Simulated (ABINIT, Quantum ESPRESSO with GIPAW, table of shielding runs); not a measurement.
# Shieldings in CaS (Oldhamite) in space group Fm-3m from a nuclear dipole's orbital moment, part 2 of 2

Wanted: shieldings of CaS (Oldhamite) in space group Fm-3m from two unrelated programs, to see how far they agree.

ABINIT 10.8.3 and Quantum ESPRESSO with GIPAW.

So far: The starting structure; GIPAW: ground state; GIPAW: response.

The database entry behind the starting cell differs from later determinations by our own check (0.1 to 0.3 % short, probably kX units), so it need not match the best structure at ambient conditions.

**4. Converse method: dipole on Ca1; PBE, zora 0, 19 Ha, 3×3×3 (4 shifts)**

Level of this step: DFT, PBE, plane-wave PAW (JTH 2.0), scalar-relativistic datasets, non-relativistic dipole terms (zora 0), shielding from the orbital moment that a nuclear dipole induces (ABINIT).

A nuclear dipole of one atomic unit is put on one atom. The ground state with the dipole is followed by the k-derivatives of the wave functions, and the induced orbital moment, with its sign turned, is the shielding tensor applied to the dipole's direction; the site's symmetry gives the rest. The dipole breaks time reversal, so the whole zone is sampled. JTH 2.0 datasets hold the cores' Lamb term.

File run.abi:

```
ndtset 2
acell 3*1.0 Angstrom
rprim
  0.00000000 2.84300000 2.84300000
  2.84300000 0.00000000 2.84300000
  2.84300000 2.84300000 0.00000000
natom 2
ntypat 2
znucl 20 16
typat 1 2
xred
  0.00000000 0.00000000 0.00000000
  0.50000000 0.50000000 0.50000000
pseudos "Ca_PBE_JTH.xml, S_PBE_JTH.xml"
ecut 19
pawecutdg 38
pawovlp -1
kptopt 3
ngkpt 3 3 3
nshiftk 4
shiftk 0.5 0.5 0.5  0.5 0 0  0 0.5 0  0 0 0.5
nband 8
occopt 1
nsym 1
symmorphi 0
istwfk *1
chkprim 0
chksymbreak 0
chksymtnons 0
optforces 0
optstress 0
pawcpxocc 2
usexcnhat 0
paral_atom 0
paral_kgb 0
prtden 0
prteig 0
prtebands 0
prtgsr 0
natnd 1
iatnd 1
atndlist 1 0 0
tolvrs1 1d-14
nstep1 50
rfddk2 1
rfdir2 1 1 1
iscf2 -3
getwfk2 -1
orbmag2 2
tolwfr2 1d-18
nstep2 30
prtwf2 0
```

Run with:

```bash
> abinit run.abi > log
```

Numbers of over 12 decimals in the logs are rounded to 6 here.

Output:

```text
DATASET    1 : space group P1 (#  1); Bravais aP (primitive triclinic)
[...]
Values of the parameters that define the memory need for DATASET  1.
     intxc =       0    ionmov =       0      iscf =      17    lmnmax =      18
     lnmax =       6     mgfft =      30  mpssoang =       3    mqgrid =    3001
     natom =       2  nloc_mem =       2    nspden =       1   nspinor =       1
    nsppol =       1      nsym =       1    n1xccc =       1    ntypat =       2
    occopt =       1   xclevel =       2
       mpw =        1239          nfft =       27000          nkpt =         108
 PAW method is used; the additional fine FFT grid is defined by:
   mgfftf=        45    nfftf =     91125
[...]
DATASET    2 : space group P1 (#  1); Bravais aP (primitive triclinic)
[...]
Values of the parameters that define the memory need for DATASET  2 (RF).
     intxc =       0      iscf =      -3    lmnmax =      18     lnmax =       6
     mgfft =      30  mpssoang =       3    mqgrid =    3001     natom =       2
  nloc_mem =       2    nspden =       1   nspinor =       1    nsppol =       1
      nsym =       1    n1xccc =       1    ntypat =       2    occopt =       1
   xclevel =       2
      nfft =       27000          nkpt =         108
[...]
acell      1.8897261259E+00  1.8897261259E+00  1.8897261259E+00 Bohr
              amu      4.00780000E+01  3.20660000E+01
         atndlist      1.0000000000E+00  0.0000000000E+00  0.0000000000E+00
[...]
ecut      1.90000000E+01 Hartree
           getwfk1          0
           getwfk2         -1
            iatnd        1    0
             iscf1         17
             iscf2         -3
     [istwfk list left out]
              ixc     -101130
           jdtset        1    2
     [kpt list left out]
           kptopt           3
         kptrlatt        3   -3    3     -3    3    3     -3   -3    3
[...]
natnd           1
            natom           2
            nband           8
           ndtset           2
            ngfft          30      30      30
          ngfftdg          45      45      45
             nkpt         108
            nstep1         50
            nstep2         30
             nsym           1
           ntypat           2
        nucdipmom      1.0000000000E+00  0.0000000000E+00  0.0000000000E+00
[...]
occ      2.000000  2.000000  2.000000  2.000000  2.000000  2.000000
[...]
optforces           0
        optstress           0
           orbmag1          0
           orbmag2          2
        pawcpxocc           2
        pawecutdg      3.80000000E+01 Hartree
          pawovlp     -1.0000000000E+00
[...]
rfddk1          0
            rfddk2          1
            rprim      0.0000000000E+00  2.8430000000E+00  2.8430000000E+00
[...]
shiftk      5.00000000E-01  5.00000000E-01  5.00000000E-01
          spgroup           1
        symmorphi           0
           tolvrs1     1.00000000E-14
           tolvrs2     0.00000000E+00
           tolwfr1     0.00000000E+00
           tolwfr2     1.00000000E-18
            typat      1  2
        usexcnhat           0
           useylm           1
     [wtk list left out]
[...]
xred      0.0000000000E+00  0.0000000000E+00  0.0000000000E+00
[...]
znucl       20.00000   16.00000
[...]
dimensions: {natom: 2, nkpt: 108, mband: 8, nsppol: 1, nspinor: 1, nspden: 1, mpw: 1239, }
cutoff_energies: {ecut:  19.0, pawecutdg:  38.0, }
electrons: {nelect:   1.60000000E+01, charge:   0.00000000E+00, occopt:   1.00000000E+00, tsmear:   1.00000000E-02, }
[...]
Unit cell volume ucvol=  3.1013957E+02 bohr^3
[...]
Coarse grid specifications (used for wave-functions):
[...]
Fine grid specifications (used for densities):
[...]
3.11353284E+02                                ecore*ucvol(ha*bohr**3)
[...]
solver: {iscf: 17, nstep: 50, nline: 4, wfoptalg: 10, }
tolerances: {tolvrs: 1.00E-14, }
[...]
ETOT  1  -47.459026177084    -4.746E+01 1.982E-01 2.615E+00
 ETOT  2  -47.527126787279    -6.810E-02 1.363E-04 4.708E-01
 ETOT  3  -47.527323585102    -1.968E-04 5.787E-06 1.213E-01
 ETOT  4  -47.527699914369    -3.763E-04 4.859E-07 3.250E-03
 ETOT  5  -47.527726710673    -2.680E-05 9.053E-08 1.724E-04
 ETOT  6  -47.527728637949    -1.927E-06 1.364E-08 1.100E-05
 ETOT  7  -47.527728779207    -1.413E-07 2.849E-10 2.807E-07
 ETOT  8  -47.527728781811    -2.604E-09 5.386E-12 2.376E-08
 ETOT  9  -47.527728781968    -1.576E-10 2.738E-12 1.068E-09
 ETOT 10  -47.527728781972    -4.071E-12 3.520E-14 3.618E-11
 ETOT 11  -47.527728781972     6.395E-14 4.244E-15 4.535E-12
 ETOT 12  -47.527728781973    -1.776E-13 2.178E-16 1.449E-13
 ETOT 13  -47.527728781972     2.132E-13 1.201E-17 1.408E-14
 ETOT 14  -47.527728781973    -1.137E-13 5.046E-19 1.298E-15

 At SCF step   14       nres2   =  1.30E-15 < tolvrs=  1.00E-14 =>converged.
[...]
comment   : Summary of ground state results
[...]
f-sum rule ratio=    1.0100927622E+00
 Expectation of eigenvalue derivatives (hartree) for nkpt= 108  k points:
  (in case of degenerate eigenvalues, averaged derivative)
 [levels by k-point left out]

 Nine components of 2nd-order total energy (hartree) are
 1,2,3: 0th-order hamiltonian combined with 1st-order wavefunctions
     kin0=   3.46034941E+01 eigvalue=   6.58736922E-01  local=  -2.74264772E+01  nclr dpl0=  -4.70838573E-08
 4,5,6: 1st-order hamiltonian combined with 1st and 0th-order wfs
     kin1=  -3.31574241E+01  Hartree=   0.00000000E+00     xc=   0.00000000E+00  nclr dpl1=  -1.98082623E-10
 7,8,9: eventually, occupation + non-local contributions
    edocc=   0.00000000E+00     enl0=   7.61291435E+00   enl1=   1.23859938E+00
 10: eventually, PAW "on-site" Hxc contribution: epaw1=   0.00000000E+00
 1-10 gives the relaxation energy (to be shifted if some occ is /=2.0)
   erelax=  -1.64701565E+01
 11 Contribution from 1st-order change of wavefunctions overlap
 eovl1 =  -5.10744164E-01
  No Ewald or frozen-wf contrib.: the relaxation energy is the total one
 2DEtotal=   -0.1647015650E+02 Ha. Also 2DEtotal=   -0.448175790177E+03 eV
    (  non-var. 2DEtotal :   -1.6470156502E+01 Ha)
[...]
symkpt : not enough symmetry to change the number of k points.

 Initialisation of the first-order wave-functions :
  ireadwf=   0
[...]
solver: {iscf: -3, nstep: 30, nline: 4, wfoptalg: 10, }
tolerances: {tolwfr: 1.00E-18, }
[...]
At SCF step   11   max residual=  9.94E-19 < tolwfr=  1.00E-18 =>converged.
[...]
----iterations are completed or convergence reached----
[...]
f-sum rule ratio=    1.0100927622E+00
 Expectation of eigenvalue derivatives (hartree) for nkpt= 108  k points:
  (in case of degenerate eigenvalues, averaged derivative)
 [levels by k-point left out]

 Nine components of 2nd-order total energy (hartree) are
 1,2,3: 0th-order hamiltonian combined with 1st-order wavefunctions
     kin0=   3.46034941E+01 eigvalue=   6.58736924E-01  local=  -2.74264772E+01  nclr dpl0=  -4.70838575E-08
 4,5,6: 1st-order hamiltonian combined with 1st and 0th-order wfs
     kin1=  -3.31574241E+01  Hartree=   0.00000000E+00     xc=   0.00000000E+00  nclr dpl1=  -1.98082642E-10
 7,8,9: eventually, occupation + non-local contributions
    edocc=   0.00000000E+00     enl0=   7.61291435E+00   enl1=   1.23859938E+00
 10: eventually, PAW "on-site" Hxc contribution: epaw1=   0.00000000E+00
 1-10 gives the relaxation energy (to be shifted if some occ is /=2.0)
   erelax=  -1.64701565E+01
 11 Contribution from 1st-order change of wavefunctions overlap
 eovl1 =  -5.10744164E-01
  No Ewald or frozen-wf contrib.: the relaxation energy is the total one
 2DEtotal=   -0.1647015650E+02 Ha. Also 2DEtotal=   -0.448175790187E+03 eV
    (  non-var. 2DEtotal :   -1.6470156503E+01 Ha)
[...]
symkpt : not enough symmetry to change the number of k points.

 Initialisation of the first-order wave-functions :
  ireadwf=   0
[...]
solver: {iscf: -3, nstep: 30, nline: 4, wfoptalg: 10, }
tolerances: {tolwfr: 1.00E-18, }
[...]
ETOT  2  -16.469935113406     -2.947E-02 1.061E-03 0.000E+00
 ETOT  3  -16.470154118654     -2.190E-04 1.955E-05 0.000E+00
 ETOT  4  -16.470156474186     -2.356E-06 1.418E-07 0.000E+00
 ETOT  5  -16.470156503822     -2.964E-08 3.903E-09 0.000E+00
 ETOT  6  -16.470156504223     -4.017E-10 3.136E-11 0.000E+00
 ETOT  7  -16.470156504229     -5.791E-12 9.223E-13 0.000E+00
 ETOT  8  -16.470156504229     -9.948E-14 7.693E-15 0.000E+00
 ETOT  9  -16.470156504229      4.619E-14 2.345E-16 0.000E+00
 ETOT 10  -16.470156504229     -2.487E-14 1.982E-18 0.000E+00
 ETOT 11  -16.470156504229      0.000E+00 9.940E-19 0.000E+00

 At SCF step   11   max residual=  9.94E-19 < tolwfr=  1.00E-18 =>converged.
[...]
----iterations are completed or convergence reached----
[...]
f-sum rule ratio=    1.0100927622E+00
 Expectation of eigenvalue derivatives (hartree) for nkpt= 108  k points:
  (in case of degenerate eigenvalues, averaged derivative)
 [levels by k-point left out]

 Nine components of 2nd-order total energy (hartree) are
 1,2,3: 0th-order hamiltonian combined with 1st-order wavefunctions
     kin0=   3.46034941E+01 eigvalue=   6.58736922E-01  local=  -2.74264772E+01  nclr dpl0=  -4.70838575E-08
 4,5,6: 1st-order hamiltonian combined with 1st and 0th-order wfs
     kin1=  -3.31574241E+01  Hartree=   0.00000000E+00     xc=   0.00000000E+00  nclr dpl1=  -1.98082634E-10
 7,8,9: eventually, occupation + non-local contributions
    edocc=   0.00000000E+00     enl0=   7.61291435E+00   enl1=   1.23859938E+00
 10: eventually, PAW "on-site" Hxc contribution: epaw1=   0.00000000E+00
 1-10 gives the relaxation energy (to be shifted if some occ is /=2.0)
   erelax=  -1.64701565E+01
 11 Contribution from 1st-order change of wavefunctions overlap
 eovl1 =  -5.10744164E-01
  No Ewald or frozen-wf contrib.: the relaxation energy is the total one
 2DEtotal=   -0.1647015650E+02 Ha. Also 2DEtotal=   -0.448175790168E+03 eV
    (  non-var. 2DEtotal :   -1.6470156502E+01 Ha)
[...]
Orbital magnetic moment computed with DFPT derivative wavefunctions

 Orbital magnetic moment, Cartesian directions :
 -9.69086437E-04  1.12087139E-10 -3.42701127E-10

 Chern vector, Cartesian directions :
  3.63704159E-07  1.09682966E-11 -1.21310367E-11

 Orbital magnetic moment, term-by-term breakdown :
     rho(1) CC :  -1.02346677E-03 -3.87073537E-10  1.18609880E-09
    rho(1) VV1 :   3.26836337E-04 -5.02390325E-10 -4.22674731E-10
    rho(1) VV2 :   6.59281294E-06  8.61717327E-11 -2.00297803E-11
     rho(0) NL :   3.57950319E-04  1.43251480E-09 -3.70211830E-10
   <L_R> terms :   6.57754436E-04 -5.17106783E-10 -7.15883895E-10
 <A0.An> terms :  -2.96974758E-05 -2.87432703E-14  3.06889267E-16
    Lamb terms :  -1.26505609E-03  0.00000000E+00  0.00000000E+00
 Chern vector, term-by-term breakdown :
  Ch CC :   1.62293879E-06  8.67124398E-12 -1.39283232E-11
 Ch vv1 :  -1.25923463E-06  2.29705269E-12  1.79728644E-12
 Ch vv2 :  -3.07049443E-20 -2.44609312E-20  5.00469306E-20
[...]
---- first-order wavefunction calculations are completed ----

 respfn : d/dk was computed, but no 2DTE, so no DDB output.

== END DATASET(S) ==

[key lines of the parts left out:]
Total energy DC (eV): -2.93815172414092E+04
```

Along the dipole the shielding is 969.1 ppm. The Chern vector, which should vanish, has length 3.6e-07. In mesh series on salts like this, lengths over 2.5e-7 went with errors from several ppm on light ions to many hundreds on heavy ones, so the run counts as not converged.

**5. Converse method: dipole on Ca1; PBE, zora 1, 19 Ha, 3×3×3 (4 shifts)**

Against a zora 0 run on the same mesh, the kinetic-energy ZORA terms of the dipole are switched on, without spin-orbit coupling, to see what they add.

Changes to run.abi since step 4:

```diff
@@ -23,2 +23,3 @@
 occopt 1
+zora 1
 nsym 1
```

Run with:

```bash
> abinit run.abi > log
```

Output:

```text
[... set-up and SCF cycles left out ...]

 Orbital magnetic moment computed with DFPT derivative wavefunctions

 Orbital magnetic moment, Cartesian directions :
 -9.71633792E-04  1.69968680E-09 -1.38441069E-09

 Chern vector, Cartesian directions :
  3.64121698E-07 -1.06550465E-11  5.42010772E-12

 Orbital magnetic moment, term-by-term breakdown :
     rho(1) CC :  -1.01579749E-03  1.32192314E-09  3.82698470E-10
    rho(1) VV1 :   3.23763662E-04  2.03297709E-10  9.22019065E-12
    rho(1) VV2 :   6.53789540E-06  1.20370091E-11  9.63170791E-11
     rho(0) NL :   3.56569454E-04 -2.58833591E-10 -1.07714871E-09
   <L_R> terms :   6.52046256E-04  4.21249138E-10 -7.95504127E-10
 <A0.An> terms :  -2.96974754E-05  1.33989239E-14  6.40639659E-15
    Lamb terms :  -1.26505609E-03  0.00000000E+00  0.00000000E+00
 Chern vector, term-by-term breakdown :
  Ch CC :   1.61255947E-06 -9.59503479E-12  5.46349471E-12
 Ch vv1 :  -1.24843777E-06 -1.06001178E-12 -4.33869768E-14
 Ch vv2 :   2.90638180E-20  2.13458202E-20 -1.07464499E-20
[...]
---- first-order wavefunction calculations are completed ----

 respfn : d/dk was computed, but no 2DTE, so no DDB output.

== END DATASET(S) ==
```

Along the dipole the shielding is 971.6 ppm. The Chern vector, which should vanish, has length 3.6e-07. In mesh series on salts like this, lengths over 2.5e-7 went with errors from several ppm on light ions to many hundreds on heavy ones, so the run counts as not converged.

**6. Cost against result**

The runs with the dipole on the other atom differ from those above in iatnd alone.

```
                               level  dipole on  shielding along it (ppm)  Chern vector
PBE, zora 0, 19 Ha, 3×3×3 (4 shifts)        Ca1                     969.1       3.6e-07
PBE, zora 0, 19 Ha, 3×3×3 (4 shifts)         S2                     290.5       3.1e-06
PBE, zora 1, 19 Ha, 3×3×3 (4 shifts)        Ca1                     971.6       3.6e-07
PBE, zora 1, 19 Ha, 3×3×3 (4 shifts)         S2                     294.5       3.0e-06
```

Isotropic shieldings in ppm, all without the macroscopic shape term. Core time is summed over the runs of a row, on shared hosts.

```
                          method  functional  relativity  cutoff             mesh  core time  σ Ca1   σ S2
                GIPAW (in doubt)         PBE      scalar   55 Ry            5×5×5    2.6 min  964.8  356.3
converse (too coarse for a site)         PBE      zora 0   19 Ha  3×3×3, 4 shifts          -  969.1  290.5
converse (too coarse for a site)         PBE      zora 1   19 Ha  3×3×3, 4 shifts          -  971.6  294.5
```

**7. Results**

| Item | Value |
| --- | --- |
| σ_iso of 43Ca (Ca1), GIPAW, in doubt | 964.8 ppm |
| σ_iso of 43Ca (Ca1), converse, zora 0, not converged | 969.1 ppm |
| σ_iso of 33S (S2), GIPAW, in doubt | 356.3 ppm |
| σ_iso of 33S (S2), converse, zora 0, not converged | 290.5 ppm |

**Reading.** On the one mesh run at this cutoff the Chern vector is over 2.5e-7 for the dipole on Ca1 and S2, so the converse value there is not converged with mesh or cutoff. The converse values lie +4.3 ppm (Ca1) and -65.8 ppm (S2) from GIPAW's, which are in doubt themselves. GIPAW's own mesh and cutoff were not varied. The GIPAW run fails our soundness test (its mesh may be too coarse for these ions, by the f-sum rule or their weight), so its values are no yardstick here and agreement or difference proves little. GIPAW's log warns of levels that differ between two diagonalisations, on empty bands alone, which the response doesn't use. GIPAW's log counts at most 2 levels as not converged, no more than its empty bands; which ones isn't printed. This build of gipaw.x prints that it isn't audited and that its numbers are no references by themselves. Atoms are fixed at the given structure, with no thermal motion. The shape term of a sphere, left out, would add about 12 ppm to every shielding, by GIPAW's valence susceptibility.

[Banner, clock, file and dataset-listing lines were taken out of the logs.]

[Logs are printed without paths, hosts, clocks, repeated set-up lines and the standing remarks that a program may print on its own settings, such as how far it seeks lower states.]

[Hosts, paths, dates, database ids (printed as entryN), source tags and the programs' standing remarks are cut or masked in the printed files.]

[This study's Quantum ESPRESSO runs used a patched development version (8.0dev).]
